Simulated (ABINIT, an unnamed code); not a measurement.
# BP (F-43m): response to strain, field and displacements, part 4 of 4

Aim: elastic and dielectric response of BP (F-43m).

ABINIT 10.8.3; DFT LDA, scalar-relativistic, plane waves, PseudoDojo norm-conserving pseudopotentials.

So far, mean static dielectric tensor (ions relaxed, fixed cell): step 6 (modes with the sum rule) 9.30; step 8 (cross-check with the unnamed code, LDA PseudoDojo norm-conserving) 9.30.

## Step 10: Finite strains in the unnamed code

Finite strains of the cell give the same constants by another road.

Contents of input.yaml:

```yaml
crystal:
  lattice:
    - [0.0, 2.2436241119, 2.2436241119]
    - [2.2436241119, 0.0, 2.2436241119]
    - [2.2436241119, 2.2436241119, 0.0]
  atoms:
    - { symbol: B, position: [0.0, 0.0, 0.0] }
    - { symbol: P, position: [0.25, 0.25, 0.25] }
kpoints:
  mp_grid: { grid: [12, 12, 12] }
hamiltonian:
  xc: lda
  pseudopotentials: { kind: nc, accuracy: standard }
scf:
  occupations: { method: fixed }
output:
  forces: true
  stress: true
  eigenvalues: true
basis:
  ecutwfc: 925.187
elastic:
  mode: relaxed_ion
```

The run is started by

```
> dft run input.yaml --threads 4 --pin off --max-ram 8192MiB --backend cpu --events-out ev --progress --plain --runs-dir out
```

The program printed:

```text
[...]
Crystal: 2 atoms, lattice volume = 22.588 Å³
Basis set: ecut = 925.187 eV, 1459 PW (Γ)
Bands: 8, of which v1, the nominal top of the filled ones, is band 4 counted from 1 (3 counted from 0)
Symmetry: 24 space group operations
[...]
k-points: 72 of 1728 (time reversal used)
[...]
SCF iter   1: F=—  HF=-271.532650 eV  |F-HF|=—  |Δ(HF+E_count)|=         —  Δρ=1.00e-1  dr2=2.54e0  ethr=3.10e-3  ⟨swp⟩=4.2  Hψ=4178  notcnv=0  defer=120
[...]
SCF iter   9: F=-270.642257 eV  HF=-270.642257 eV  |F-HF|=5.68e-14  |Δ(HF+E_count)|=  9.66e-13  Δρ=1.15e-8  dr2=2.94e-14  ethr=1.00e-12  ⟨swp⟩=7.3  Hψ=3877  notcnv=0
SCF 1 converged in 9 iterations: F = -270.642257 eV  dr2 = 2.94e-14
Crystal: 2 atoms, lattice volume = 22.498 Å³
Basis set: ecut = 925.187 eV, 1451 PW (Γ)
Symmetry: 8 space group operations
k-points: 163 of 1728 (time reversal used)
[...]
iter 1 solved again at ethr=2.37e-6 eV; its pass at ethr=3.10e-3 eV (dr2=1.90e-4 eV) is discarded
[...]
SCF iter   7: F=-270.641855 eV  HF=-270.641855 eV  |F-HF|=0.00e0  |Δ(HF+E_count)|=  2.27e-13  Δρ=1.05e-8  dr2=2.66e-14  ethr=1.00e-12  ⟨swp⟩=5.0  Hψ=4382  notcnv=0
SCF 2 converged in 7 iterations: F = -270.641855 eV  dr2 = 2.66e-14
Crystal: 2 atoms, lattice volume = 22.678 Å³
[...]
SCF iter   5: F=-270.641854 eV  HF=-270.641854 eV  |F-HF|=5.68e-14  |Δ(HF+E_count)|=  1.42e-12  Δρ=2.43e-9  dr2=7.38e-16  ethr=1.00e-12  ⟨swp⟩=3.9  Hψ=4944  notcnv=0
SCF 3 converged in 5 iterations: F = -270.641854 eV  dr2 = 7.38e-16
Crystal: 2 atoms, lattice volume = 22.633 Å³
SCF iter   1: F=—  HF=-270.642160 eV  |F-HF|=—  |Δ(HF+E_count)|=         —  Δρ=6.26e-7  dr2=5.76e-12  ethr=1.00e-12  ⟨swp⟩=7.4  Hψ=10270  notcnv=0  defer=266
[...]
SCF iter   4: F=-270.642160 eV  HF=-270.642160 eV  |F-HF|=5.68e-14  |Δ(HF+E_count)|=  4.55e-13  Δρ=2.05e-9  dr2=1.71e-16  ethr=1.00e-12  ⟨swp⟩=4.1  Hψ=3928  notcnv=0
SCF 4 converged in 4 iterations: F = -270.642160 eV  dr2 = 1.71e-16
Crystal: 2 atoms, lattice volume = 22.543 Å³
SCF iter   1: F=—  HF=-270.642157 eV  |F-HF|=—  |Δ(HF+E_count)|=         —  Δρ=3.49e-7  dr2=1.15e-12  ethr=1.00e-12  ⟨swp⟩=8.5  Hψ=10194  notcnv=0  defer=186
[...]
SCF iter   3: F=-270.642157 eV  HF=-270.642157 eV  |F-HF|=1.71e-13  |Δ(HF+E_count)|=  2.61e-12  Δρ=3.47e-9  dr2=1.50e-15  ethr=1.00e-12  ⟨swp⟩=4.0  Hψ=3905  notcnv=0
SCF 5 converged in 3 iterations: F = -270.642157 eV  dr2 = 1.50e-15
Symmetry: 4 space group operations
k-points: 280 of 1728 (time reversal used)
[...]
SCF iter   8: F=-270.642012 eV  HF=-270.642012 eV  |F-HF|=5.68e-14  |Δ(HF+E_count)|=  1.71e-13  Δρ=9.97e-9  dr2=7.34e-15  ethr=1.00e-12  ⟨swp⟩=4.3  Hψ=6863  notcnv=0
SCF 6 converged in 8 iterations: F = -270.642012 eV  dr2 = 7.34e-15
relax step   1: F+E_penalty+E_count = -270.64201193 eV  Δ(F+E_penalty+E_count) = +0.000e0 eV  max|allowed force component| = 3.257e-2 eV/Å  Δτ_max = 0.0000 Å  (8 SCF iters, accepted)
[...]
SCF iter   6: F=-270.642031 eV  HF=-270.642031 eV  |F-HF|=5.68e-14  |Δ(HF+E_count)|=  5.12e-13  Δρ=1.65e-8  dr2=1.73e-14  ethr=1.00e-12  ⟨swp⟩=3.1  Hψ=8946  notcnv=0
SCF 7 converged in 6 iterations: F = -270.642031 eV  dr2 = 1.73e-14
relax step   2: F+E_penalty+E_count = -270.64203148 eV  Δ(F+E_penalty+E_count) = -1.954e-5 eV  max|allowed force component| = 1.685e-2 eV/Å  Δτ_max = 0.0004 Å  (6 SCF iters, accepted)
SCF iter   1: F=—  HF=-270.642039 eV  |F-HF|=—  |Δ(HF+E_count)|=         —  Δρ=8.48e-5  dr2=1.10e-6  ethr=1.39e-7  ⟨swp⟩=4.0  Hψ=12882  notcnv=0  defer=557
[...]
SCF iter   6: F=-270.642039 eV  HF=-270.642039 eV  |F-HF|=2.27e-13  |Δ(HF+E_count)|=  4.55e-13  Δρ=2.48e-8  dr2=7.05e-14  ethr=1.00e-12  ⟨swp⟩=3.5  Hψ=9235  notcnv=0
SCF 8 converged in 6 iterations: F = -270.642039 eV  dr2 = 7.05e-14
relax step   3: F+E_penalty+E_count = -270.64203862 eV  Δ(F+E_penalty+E_count) = -7.145e-6 eV  max|allowed force component| = 1.850e-8 eV/Å  Δτ_max = 0.0004 Å  (6 SCF iters, accepted)
[...]
relax step   1: F+E_penalty+E_count = -270.64219739 eV  Δ(F+E_penalty+E_count) = +0.000e0 eV  max|allowed force component| = 1.628e-2 eV/Å  Δτ_max = 0.0000 Å  (7 SCF iters, accepted)
[...]
relax step   2: F+E_penalty+E_count = -270.64220406 eV  Δ(F+E_penalty+E_count) = -6.671e-6 eV  max|allowed force component| = 4.204e-7 eV/Å  Δτ_max = 0.0004 Å  (6 SCF iters, accepted)
[...]
relax step   1: F+E_penalty+E_count = -270.64219739 eV  Δ(F+E_penalty+E_count) = +0.000e0 eV  max|allowed force component| = 1.628e-2 eV/Å  Δτ_max = 0.0000 Å  (7 SCF iters, accepted)
[...]
relax step   2: F+E_penalty+E_count = -270.64220406 eV  Δ(F+E_penalty+E_count) = -6.671e-6 eV  max|allowed force component| = 5.797e-9 eV/Å  Δτ_max = 0.0004 Å  (6 SCF iters, accepted)
[...]
relax step   1: F+E_penalty+E_count = -270.64201193 eV  Δ(F+E_penalty+E_count) = +0.000e0 eV  max|allowed force component| = 3.257e-2 eV/Å  Δτ_max = 0.0000 Å  (8 SCF iters, accepted)
[...]
SCF iter   6: F=-270.642039 eV  HF=-270.642039 eV  |F-HF|=5.68e-14  |Δ(HF+E_count)|=  2.16e-12  Δρ=3.59e-8  dr2=8.31e-14  ethr=1.00e-12  ⟨swp⟩=4.0  Hψ=9466  notcnv=0
SCF 17 converged in 6 iterations: F = -270.642039 eV  dr2 = 8.31e-14
relax step   2: F+E_penalty+E_count = -270.64203862 eV  Δ(F+E_penalty+E_count) = -2.669e-5 eV  max|allowed force component| = 6.104e-7 eV/Å  Δτ_max = 0.0008 Å  (6 SCF iters, accepted)
[...]
SCF iter   2: F=-270.642039 eV  HF=-270.642039 eV  |F-HF|=5.68e-14  |Δ(HF+E_count)|=  5.68e-14  Δρ=1.75e-8  dr2=1.70e-14  ethr=1.00e-12  ⟨swp⟩=4.5  Hψ=6962  notcnv=0
SCF 18 converged in 2 iterations: F = -270.642039 eV  dr2 = 1.70e-14
SCF converged after 9 iterations
Free energy (F): -270.642257 eV
[...]
Internal energy: -270.642257 eV  (E = F + TS)
E sigma→0 (E₀):  -270.642257 eV
Fermi energy:    9.482420 eV
[...]
--- Stress (GPa, compression-positive) ---
       -0.002444      -0.000000      -0.000000
       -0.000000      -0.002444       0.000000
       -0.000000       0.000000      -0.002444
  P = ⅓ Tr σ = -0.0024 GPa (-0.024 kbar)
--- Band table (eV; the first three rows and the last of 72) ---
[...]
--- Elastic constants: 2 strain directions × 4 members + reference (group order 24) ---
  dense FFT box of the reference and of every strained cell: 32×32×32
  strains applied: 11, 23; error gains: componentwise 1.00 (the most a stress slope's error grows in a printed constant), spectral 1.73 (1 for all six strains in a standard setting)
  C = ∂σ_k/∂η_j (tension-positive GPa; Voigt order 11 22 33 23 13 12):
       358.345     82.821     82.821     -0.000     -0.000     -0.000
        82.821    358.345     82.821     -0.000     -0.000     -0.000
        82.821     82.821    358.345     -0.000     -0.000     -0.000
        -0.000      0.000      0.000    195.454      0.000     -0.000
        -0.000     -0.000      0.000     -0.000    195.454     -0.000
         0.000     -0.000     -0.000      0.000     -0.000    195.454
  reference stress σ⁰ (GPa):      0.002      0.002      0.002     -0.000      0.000      0.000
  C* (energy form; C + prestress term) asymmetry max|C*_kj − C*_jk| = 1.421e-14 GPa — a small one proves nothing (zero by symmetry where the batch's group is 432, −43m or m−3m); a large one is finite-difference/SCF noise where every solve meets its electron count
  moduli (Voigt/Reuss/Hill, GPa): K = 174.66/174.66/174.66   G = 172.38/167.41/169.89   E = 384.89   ν = 0.133
  mechanically stable: yes (min eigenvalue of sym C = 195.45 GPa)
  strain η (Voigt 11):  stress-route row diagonal C_11 = 358.34 GPa, energy-path curvature d²(F+E_count+ΔE)/dδ²/Ω₀ = 358.38 GPa
    cells at ±δ against ±2δ: C11 358.36 and 358.40 GPa, apart by 0.01 % of the column's largest entry
         δ    σ_11 (GPa)             F (eV)   n_scf  n_hpsi   n_pw
    -4.000e-3      -1.4373        -270.6418554       7   24897   1458   relax 0 steps, max|allowed force component| 2.78e-17 eV/Å
    -2.000e-3      -0.7159        -270.6421571       3   18412   1459   relax 0 steps, max|allowed force component| 2.34e-16 eV/Å
     2.000e-3       0.7176        -270.6421599       4   19901   1464   relax 0 steps, max|allowed force component| 8.67e-17 eV/Å
     4.000e-3       1.4299        -270.6418545       5   22532   1464   relax 0 steps, max|allowed force component| 6.59e-17 eV/Å
[...]
δ    σ_23 (GPa)             F (eV)   n_scf  n_hpsi   n_pw
    -4.000e-3      -0.7819        -270.6420386       2   25881   1459   relax 3 steps, max|allowed force component| 1.85e-8 eV/Å
    -2.000e-3      -0.3909        -270.6422041       2   25954   1459   relax 2 steps, max|allowed force component| 4.20e-7 eV/Å
     2.000e-3       0.3909        -270.6422041       2   25965   1459   relax 2 steps, max|allowed force component| 5.80e-9 eV/Å
     4.000e-3       0.7819        -270.6420386       2   25882   1459   relax 2 steps, max|allowed force component| 6.10e-7 eV/Å
```

Run time: 52 s. Hardware: 4 threads of Arm Neoverse V2, shared host; peak memory 0.45 GiB; 3.4 min of CPU time.

This step gave:

| Item | Value |
| --- | --- |
| pressure | -0.002444 GPa |

The Voigt bulk modulus by finite strains is 174.7 GPa.

## Step 11: The two compared

The two runs side by side. Further quantities:

```
 quantity  ABINIT  unnamed
C11 (GPa)   358.6   358.3
C12 (GPa)   83.22   82.82
C13 (GPa)   83.22   82.82
C22 (GPa)   358.6   358.3
C23 (GPa)   83.22   82.82
C33 (GPa)   358.6   358.3
C44 (GPa)   195.9   195.4
C55 (GPa)   195.9   195.4
C66 (GPa)   195.9   195.4
```

## Step 12: Outcome

```
space group after relaxation                                           : F-43m
volume per atom                                                        : 11.3 Å³
highest optical zone-centre mode (no LO-TO term)                       : 821.1 cm⁻¹
highest mode moved by the LO-TO term                                   : 828.6 cm⁻¹
mean high-frequency dielectric constant                                : 9.14
largest Born charge in size (third of the trace)                       : 0.643 e
mean static dielectric constant                                        : 9.30
C11, C33, C44, C12 (relaxed ions)                                      : 358.6, 358.6, 195.9, 83.22 GPa
imaginary optical modes at the zone centre (no q mesh in this session) : none
largest difference from the unnamed code, PseudoDojo                             : 0.04 cm⁻¹
```

In words: BP (F-43m) has a bulk modulus of 175 GPa (Voigt mean, relaxed ions). Its largest piezoelectric constant is 0.11 C/m² in size. At the LDA level the optical modes of BP (F-43m) at the zone centre (no LO-TO term) lie at 821 cm⁻¹. Along the directions run, the highest mode that the macroscopic field moves lies at 829 cm⁻¹. Lattice motion raises the mean dielectric constant from 9.136 to 9.302. Letting the ions relax under strain lowers the stiffness by up to 24 GPa. Strain response and finite strains agree within 0.1 % of the largest constant. The Lyddane-Sachs-Teller relation holds: (ωLO/ωTO)² is 1.02 and ε₀/ε∞ is 1.02. ABINIT PseudoDojo and the unnamed code, PseudoDojo agree to 0.04 cm⁻¹ (0.005 % of the highest mode compared) on all solved modes but the acoustic ones at Γ, without the LO-TO term. These are harmonic frequencies at zero temperature: anharmonic shifts and linewidths and thermal expansion are left out. The unnamed code warns that the cutoff lies 11 % under the one recommended for these files; agreement at one cutoff is not convergence.

Calculation against experiment:

| quantity | measured | LDA PseudoDojo norm-conserving, ABINIT | LDA PseudoDojo norm-conserving |
| --- | --- | --- | --- |
| lattice constant a (Å) | 4.5383 | 4.487 (-1.1 %) | - |
| Raman mode, TO at Gamma (T2), ambient … (cm⁻¹) | 794 | 821 (+3.4 %) | 821 (+3.4 %) |

Measured values from arxiv:1906.04101 (2019) and arxiv:1505.05714 (2015).

**Verdict.** The lattice constant a is off by -1.1 %: fair agreement. The Raman mode is off by +3.4 % at LDA PseudoDojo norm-conserving, ABINIT: fair agreement. The grades are ours: good and fair within 0.7 and 1.5 % for the lattice constant a and 3 and 7 % for the Raman mode. Zero-point motion and thermal expansion (measured at up to 300 K) are not in the computed lattice constants and Raman mode.

[Host names and launcher messages were left out of these logs when they were recorded.]

[Logs are printed without paths, hosts, clocks, repeated set-up lines and the standing remarks that a program may print on its own settings, such as how far it seeks lower states.]

[Hosts, paths, dates, database ids (printed as entryN), source tags and the programs' standing remarks are cut or masked in the printed files.]
